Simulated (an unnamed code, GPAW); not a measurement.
# BiP (model structure): second-harmonic generation and kin

How strongly does BiP (model structure) double the frequency of light? The cell was made here by substitution or stacking, whether or not such a phase is known. The cell is first relaxed with the unnamed code.

Calculated with GPAW 26.7.0; DFT, revPBE, plane-wave PAW (GPAW data sets), scalar-relativistic, independent-particle second-harmonic generation.

## (1) The structure

The cell holds 2 atoms: 1 Bi and 1 P. Cell: a = 4.111 Å, b = 4.111 Å, c = 26.508 Å, α = 90.0°, β = 90.0°, γ = 60.0°. All As replaced by Bi in a single layer of AsP. Vacuum lies along c. The height across the vacuum is the one that the program set for its solve, not the one typed.

## (2) Relaxation

The structure was built or cut out here, so it is relaxed before any spectrum is computed.

This step: DFT, revPBE, plane-wave PAW, default files, scalar-relativistic, relaxation (unnamed code).

input.yaml reads:

```yaml
crystal:
  lattice:
    - [4.1108635524, -2.9e-09, 0.0]
    - [2.0554317787, 3.5601122665, 0.0]
    - [0.0, 0.0, 17.21363121]
  atoms:
    - { symbol: Bi, position: [0.6666666667, 0.6666666667, 0.53932318] }
    - { symbol: P, position: [0.0, 0.0, 0.46067682] }
  periodic: [true, true, false]
kpoints:
  mp_grid: { grid: [6, 6, 1] }
scf:
  occupations: { method: fermi_dirac, width: 0.05 }
hamiltonian:
  xc: revpbe
output:
  forces: true
  stress: true
relax:
  f_tol: 0.02
  max_steps: 50
  cell: {}
```

Launch:

```
> dft run input.yaml --threads 1 --pin off --max-ram 4096MiB --backend cpu --events-out ev --progress --plain --runs-dir out
```

Numbers of over 12 decimals in the logs are rounded to 6 here.

The program printed:

```text
[...]
--- Relaxed structure (6 steps of the walk, 5 accepted, 1 SCFs on fresh bases) ---
  F+E_penalty+E_count = -13165.31340176 eV   max|allowed force component| = 4.080e-3 eV/Å   (the final SCF, on the basis selected at the relaxed cell)
  cell:  # Å, volume = 352.8566 Å³
    - [3.920566, -2.75943764264818e-9, 0]
    - [1.960283, 3.395310, 0]
    - [0, 0, 26.507579]
  atoms:
    - { symbol: Bi, position: [0.666667, 0.666667, 0.352394] }
    - { symbol: P, position: [1.2335811386160037e-17, 0, 0.296991] }
[key lines of the parts left out:]
SCF converged after 7 iterations
Free energy (F): -13165.313402 eV
Fermi energy:    -4.436411 eV
P = ½ c Tr σ = -0.0014 N/m
```

Elapsed: 27 s, on 1 thread of Arm Neoverse V1, shared host; peak memory 0.52 GiB.

With the open boundary the program solves in a cell lengthened to 26.5 Å along the normal; volumes below are of that cell.

Step by step:

| step | energy less that of the first step (eV) | largest force component (eV/Å) | volume (Å³) |
| --- | --- | --- | --- |
| 1 | 0.0000 | 0.3922 | 387.94 |
| 2 | 0.0312 | 1.3773 | 363.62 |
| 3 | -0.0536 | 0.0702 | 376.06 |
| 4 | -0.0677 | 0.1045 | 370.90 |
| 5 | -0.0914 | 0.0575 | 351.15 |
| 6 | -0.0918 | 0.0042 | 352.86 |
| 7* | -0.0910 | 0.0041 | 352.86 |

Relaxation steps marked * repeat the geometry before them on a plane-wave basis chosen anew for their cell, so energy and pressure can jump there. Relaxation step 2 was tried and not accepted.

Forces are held to the 6 operations that the run works with; a distortion that breaks them can't arise in this run.

| cell as run | before | after | change |
| --- | --- | --- | --- |
| a (Å) | 4.111 | 3.921 | -4.6 % |
| b (Å) | 4.111 | 3.921 | -4.6 % |

The atoms that moved most (Å, along periodic axes as changes of fractional coordinates times the final cell, across vacuum about the mean position):

| atom | dx | dy | dz | length |
| --- | --- | --- | --- | --- |
| Bi1 | 0.000 | 0.000 | 0.057 | 0.057 |
| P2 | 0.000 | 0.000 | -0.057 | 0.057 |

Final coordinates:

```cif
data_structure
_symmetry_space_group_name_H-M 'P 1'
_symmetry_Int_Tables_number 1
_cell_length_a 3.9206
_cell_length_b 3.9206
_cell_length_c 26.5076
_cell_angle_alpha 90.000
_cell_angle_beta 90.000
_cell_angle_gamma 60.000
_cell_volume 352.86
loop_
_atom_site_label
_atom_site_type_symbol
_atom_site_fract_x
_atom_site_fract_y
_atom_site_fract_z
_atom_site_occupancy
Bi1 Bi 0.66667 0.66667 0.35239 1
P2 P 0.00000 0.00000 0.29699 1
```

The relaxation ends with a largest force component of 0.0041 eV/Å.

## (3) Ground state

First the ground state: is it a metal or has it a gap?

This step: DFT, revPBE, plane-wave PAW (GPAW data sets), scalar-relativistic, ground state (GPAW 26.7.0).

The cell differs from the one that the last finished run ended in (c 26.508 → 17.214 Å).

gs.py reads:

```python
from ase import Atoms
from ase.dft.bandgap import bandgap
from gpaw import GPAW, PW, FermiDirac

atoms = Atoms(['Bi', 'P'],
              cell=[[3.920566286267, -0.000000002757, 0.000000000000],
                    [1.960283145521, 3.395309999750, 0.000000000000],
                    [0.000000000000, 0.000000000000, 17.213631210000]],
              scaled_positions=[[0.666666666667, 0.666666666667, 0.542658543200],
                                [0.000000000000, 0.000000000000, 0.457341456800]],
              pbc=[True, True, False])
atoms.calc = GPAW(mode=PW(450), xc='revPBE', kpts={'size': (7, 7, 1), 'gamma': True},
                  occupations=FermiDirac(0.05), maxiter=150, txt='gs.txt')
print('energy (eV)', atoms.get_potential_energy())
print('Fermi level (eV)', atoms.calc.get_fermi_level())
print('valence electrons', atoms.calc.get_number_of_electrons())
print('gap (eV)', bandgap(atoms.calc, output=None)[0])
print('direct gap (eV)', bandgap(atoms.calc, direct=True, output=None)[0])
atoms.calc.write('gs.gpw')
```

Launch:

```
> OMP_NUM_THREADS=1 python gs.py
```

The program printed:

```text
__  _  _
 | _ |_)|_||  |
 |__||  | ||/\| - 26.7.0

Versions:
  Python: 3.12.14
  ASE:    3.29.0
  Numpy:  2.5.5
  Scipy:  1.18.1
  Libxc:  7.0.0

Input parameters:
  mode=PW(ecut=450.000000),
  kpts=MonkhorstPack(size=(7, 7, 1), gamma=True),
  maxiter=150,
  occupations=Occupations(name='fermi-dirac', width=0.05, fixmagmom=False),
  xc=XC(name='revPBE')

Diagonalizing LCAO Hamiltonian
Converting LCAO to pw mode

[...]
|          3 |       -24.944 |     2.000 |
[...]
|         11 |         0.889 |     0.000 |
|         12 |         0.889 |     0.000 |

Gap: 1.474 eV
Transition (v -> c):
  (s=0, k=0, n=9, [0.00, 0.00, 0.00]) -> (s=0, k=0, n=10, [0.00, 0.00, 0.00])
No difference between direct/indirect transitions
vacuum-level: 2.512  # V

--- standard output ---
energy (eV) -9.084929
Fermi level (eV) -1.910908
valence electrons 20.0
gap (eV) 1.474274
direct gap (eV) 1.474274
[key lines of the parts left out:]
Converged in 11 steps
Free energy:      -9.084929
dipole moment: (-13.357415, -7.711907, 0.144557)  # |e|*Ang
```

Read-outs, printed or worked out from the files:

* energy: -9.085 eV
* Fermi energy: -1.911 eV
* gap on the k-mesh: 1.474 eV
* direct gap on the mesh: 1.474 eV
* electrons: 20

There is a gap, 1.47 eV on this mesh (points off the mesh can give less).

## (4) Momentum matrix elements

First the matrix elements, on the mesh without point-group folding.

This step: DFT, revPBE, plane-wave PAW (GPAW data sets), scalar-relativistic, bands at fixed density, momentum matrix elements (GPAW 26.7.0).

nlo.py reads:

```python
from ase.dft.bandgap import bandgap
from gpaw import GPAW, FermiDirac
from gpaw.nlopt.matrixel import make_nlodata

calc = GPAW('gs.gpw').fixed_density(kpts={'size': (18, 18, 1), 'gamma': True}, nbands=26, convergence={'bands': 20},
                                    occupations=FermiDirac(0.001), symmetry={'point_group': False, 'time_reversal': True}, txt='nlo.txt')
print('gap (eV)', bandgap(calc, output=None)[0])
print('direct gap (eV)', bandgap(calc, direct=True, output=None)[0])
print('top band over the Fermi level (eV)', min(calc.get_eigenvalues(kpt=k)[19] for k in range(len(calc.get_ibz_k_points()))) - calc.get_fermi_level())
calc.write('nlo.gpw', mode='all')
make_nlodata('nlo.gpw', ni=0, nf=20).write('mml.npz')
```

Launch:

```
> OMP_NUM_THREADS=1 python nlo.py
```

The program printed:

```text
Diagonalizing LCAO Hamiltonian
Converting LCAO to pw mode
convergence criteria:
- Maximum integral of absolute [eigenst]ate change: 4e-08 eV^2 / valence electron
maximum number of iterations: 150

SCF iterations
|iter     |      energy | eigst |  dens |
|iter:   1||             | +2.22 |       |
|iter:   2||             | +0.89 |       |
|iter:   3||             | -0.56 |       |
[...]
|iter:   7||             | -5.99 |       |
|iter:   8||             | -7.02 |       |
|iter:   9||             | -7.59c|       |
SCF steps: 9
  __  _  _
 | _ |_)|_||  |
[...]
Python: 3.12.14
  ASE:    3.29.0
  Numpy:  2.5.5
  Scipy:  1.18.1
  Libxc:  7.0.0

Input parameters:
  mode=PW(ecut=450.000000),
  convergence={'bands': 20},
  gpts=array([20, 20, 90]),
  kpts=MonkhorstPack(size=(18, 18, 1), gamma=True),
  maxiter=150,
  nbands=26,
  occupations=Occupations(name='fermi-dirac', width=0.001, fixmagmom=False),
  parallel={},
  symmetry=Symmetry(point_group=False),
  xc=XC(name='revPBE')

--- standard output ---
gap (eV) 1.474274
direct gap (eV) 1.474274
top band over the Fermi level (eV) 8.211173
Calculating momentum matrix elements for spin channel 0.
```

## (5) Second-harmonic generation

The second-order response, which needs sums over three bands.

This step: DFT, revPBE, plane-wave PAW (GPAW data sets), scalar-relativistic, independent-particle second-harmonic generation (GPAW 26.7.0).

shg.py reads:

```python
import numpy as np
from gpaw.mpi import world
from gpaw.nlopt.basic import NLOData
from gpaw.nlopt.shg import get_shg

nlodata = NLOData.load('mml.npz', comm=world)
w = np.linspace(0.05, 6, 121)
for pol in ['xxy', 'xxz', 'zxx', 'zzz']:
    x = get_shg(nlodata, freqs=w, eta=0.1, pol=pol, eshift=0, gauge='lg', out_name=f'shg_{pol}.npy')
    np.savetxt(f'shg_{pol}.txt', np.c_[w, x[1].real * 1e12, x[1].imag * 1e12], fmt='%.5g', header='eV, Re and Im chi(2) in pm/V')
```

Launch:

```
> OMP_NUM_THREADS=1 python shg.py
```

The program printed:

```text

--- standard output ---
Calculating SHG spectrum (in 1 cores).
Calculation in the lg gauge for element xxy.

Calculating SHG spectrum (in 1 cores).
Calculation in the lg gauge for element xxz.

Calculating SHG spectrum (in 1 cores).
Calculation in the lg gauge for element zxx.

Calculating SHG spectrum (in 1 cores).
Calculation in the lg gauge for element zzz.
```

This step gave:

| Item | Value |
| --- | --- |
| largest chi(2) component at low energy | 225.4 nm pm/V |
| largest chi(2) at a resonance | 1329 nm pm/V |

Table of |χ(2)(−2ω;ω,ω)| by pump photon energy; values in nm pm/V:

| pump photon energy (eV) | xxy | xxz | zxx | zzz |
| --- | --- | --- | --- | --- |
| 0.5 | 320 | 169 | 137 | 23.6 |
| 1.0 | 613 | 228 | 407 | 27.1 |
| 1.5 | 1011 | 253 | 359 | 52.2 |
| 2.0 | 908 | 119 | 183 | 121 |
| 2.5 | 156 | 131 | 69.9 | 73.0 |
| 3.0 | 101 | 34.8 | 56.2 | 76.4 |
| 3.5 | 87.6 | 36.3 | 209 | 88.0 |
| 4.0 | 55.5 | 73.8 | 250 | 64.0 |
| 4.5 | 58.5 | 39.0 | 96.3 | 54.2 |
| 5.0 | 34.9 | 13.9 | 67.1 | 33.3 |
| 5.5 | 4.16 | 20.2 | 13.2 | 49.6 |
| 6.0 | 9.95 | 30.3 | 1.02 | 22.0 |

## (6) Shift current

The shift current is the intrinsic part of the bulk photovoltaic effect.

This step: DFT, revPBE, plane-wave PAW (GPAW data sets), scalar-relativistic, independent-particle shift current (GPAW 26.7.0).

shift.py reads:

```python
import numpy as np
from gpaw.mpi import world
from gpaw.nlopt.basic import NLOData
from gpaw.nlopt.shift import get_shift

nlodata = NLOData.load('mml.npz', comm=world)
w = np.linspace(0.0, 8, 121)
for pol in ['xxy', 'xxz', 'zxx', 'zzz']:
    x = get_shift(nlodata, freqs=w, eta=0.1, pol=pol, eshift=0, Etol=0.01, out_name=f'shift_{pol}.npy')
    np.savetxt(f'shift_{pol}.txt', np.c_[w, x[1].real * 1e6], fmt='%.5g', header='eV, sigma in uA/V^2')
```

Launch:

```
> OMP_NUM_THREADS=1 python shift.py
```

The program printed:

```text

--- standard output ---
Calculating shift current (in 1 cores).
Calculation for element xxy.

Calculating shift current (in 1 cores).
Calculation for element xxz.

Calculating shift current (in 1 cores).
Calculation for element zxx.

Calculating shift current (in 1 cores).
Calculation for element zzz.
```

Read-outs, printed or worked out from the files:

```
largest shift conductivity in size : 59.92 nm uA/V²
```

Shift-current conductivity against photon energy; values in nm uA/V²:

| photon energy (eV) | xxy | xxz | zxx | zzz |
| --- | --- | --- | --- | --- |
| 0.0 | 0 | 0 | 0 | 0 |
| 0.5 | -0.402 | 0.131 | 0.119 | 0.0105 |
| 1.0 | -1.23 | 0.382 | 0.401 | 0.0203 |
| 1.5 | -8.78 | 2.77 | 4.20 | 0.0139 |
| 2.0 | -20.3 | 5.90 | 5.21 | -0.0846 |
| 2.5 | -47.9 | 15.5 | 10.7 | -0.0272 |
| 3.0 | -39.9 | 15.1 | 9.42 | 0.00853 |
| 3.5 | -17.8 | 18.8 | 8.31 | 0.180 |
| 4.0 | -9.47 | 11.9 | 6.00 | 1.86 |
| 4.5 | -6.94 | 10.7 | 5.45 | 6.31 |
| 5.0 | -8.99 | 7.97 | 5.51 | 7.29 |
| 5.5 | -10.9 | 14.0 | 3.24 | 9.24 |
| 6.0 | -1.88 | 3.08 | 1.73 | 6.69 |
| 6.5 | -1.66 | 2.68 | 1.70 | 7.15 |
| 7.0 | -0.910 | 1.53 | 0.801 | 4.11 |
| 7.5 | -1.41 | 0.0502 | -2.96 | 6.63 |
| 8.0 | -1.50 | 1.88 | 0.764 | 9.81 |

## (7) Broadening in the shift current, 0.2 eV

The broadening is typed; it stands in for lifetimes and for the finite mesh, and it sets peak heights.

shift.py reads:

```python
import numpy as np
from gpaw.mpi import world
from gpaw.nlopt.basic import NLOData
from gpaw.nlopt.shift import get_shift

nlodata = NLOData.load('mml.npz', comm=world)
w = np.linspace(0.0, 8, 121)
for pol in ['xxy', 'xxz']:
    x = get_shift(nlodata, freqs=w, eta=0.2, pol=pol, eshift=0, Etol=0.01, out_name=f'shift_{pol}.npy')
    np.savetxt(f'shift_{pol}.txt', np.c_[w, x[1].real * 1e6], fmt='%.5g', header='eV, sigma in uA/V^2')
```

Launch:

```
> OMP_NUM_THREADS=1 python shift.py
```

The program printed:

```text

--- standard output ---
Calculating shift current (in 1 cores).
Calculation for element xxy.

Calculating shift current (in 1 cores).
Calculation for element xxz.
```

This step gave:

- largest shift conductivity in size: 48.85 nm uA/V²

Shift-current conductivity against photon energy; values in nm uA/V²:

| photon energy (eV) | xxy | xxz |
| --- | --- | --- |
| 0.0 | 0 | 0 |
| 0.2 | -0.289 | 0.0956 |
| 0.4 | -0.608 | 0.200 |
| 0.6 | -0.997 | 0.323 |
| 0.8 | -1.53 | 0.486 |
| 1.0 | -2.35 | 0.733 |
| 1.2 | -3.91 | 1.19 |
| 1.4 | -7.31 | 2.19 |
| 1.6 | -11.0 | 2.84 |
| 1.8 | -18.9 | 4.01 |
| 2.0 | -23.7 | 6.44 |
| 2.2 | -33.6 | 9.62 |
| 2.4 | -43.5 | 12.2 |
| 2.6 | -45.8 | 13.2 |
| 2.8 | -48.9 | 13.4 |
| 3.0 | -40.2 | 14.6 |
| 3.2 | -34.2 | 15.0 |
| 3.4 | -25.8 | 16.7 |
| 3.6 | -15.7 | 17.1 |
| 3.8 | -12.2 | 14.0 |
| 4.0 | -10.7 | 12.7 |
| 4.2 | -7.79 | 13.4 |
| 4.4 | -5.54 | 11.9 |
| 4.6 | -10.1 | 11.8 |
| 4.8 | -12.1 | 11.5 |
| 5.0 | -10.0 | 9.32 |
| 5.2 | -9.66 | 8.95 |
| 5.4 | -9.19 | 10.1 |
| 5.6 | -8.95 | 14.0 |
| 5.8 | -5.40 | 9.87 |
| 6.0 | -2.96 | 5.54 |
| 6.2 | -2.15 | 5.97 |
| 6.4 | -1.99 | 4.39 |
| 6.6 | -1.53 | 2.72 |
| 6.8 | -1.16 | 2.41 |
| 7.0 | -1.20 | 2.00 |
| 7.2 | -1.38 | 1.81 |
| 7.4 | -1.48 | 0.919 |
| 7.6 | -1.61 | 0.728 |
| 7.8 | -1.64 | 1.14 |
| 8.0 | -1.41 | 1.46 |

## (8) Summary of results

| Property | Result |
| --- | --- |
| largest chi(2) component at low energy (second-harmonic generation, xxy) | 225 nm pm/V |
| largest shift conductivity in size (shift current) | 59.9 nm uA/V² |
| largest shift conductivity in size (broadening in the shift current, 0.2 eV) | 48.9 nm uA/V² |

The largest component at low energy is 225 nm pm/V; the highest resonance of the components run reaches 1329 nm pm/V on the program's fine grid, a height that hangs on mesh and broadening. Heights and fine structure depend on the k-mesh and the broadening typed. These are independent-particle sums without local fields or excitons, and a gap that is too small makes χ(2) too large. The scripts print values over the cell's volume; the tables give them times the cell height, 1.72 nm. Spin-orbit coupling is left out although heavy atoms are present.

[Machine, clock and banner lines and Python warnings are left out of the logs.]

[Logs are printed without paths, hosts, clocks, repeated set-up lines and the standing remarks that a program may print on its own settings, such as how far it seeks lower states.]

[Hosts, paths, dates, database ids (printed as entryN), source tags and the programs' standing remarks are cut or masked in the printed files.]
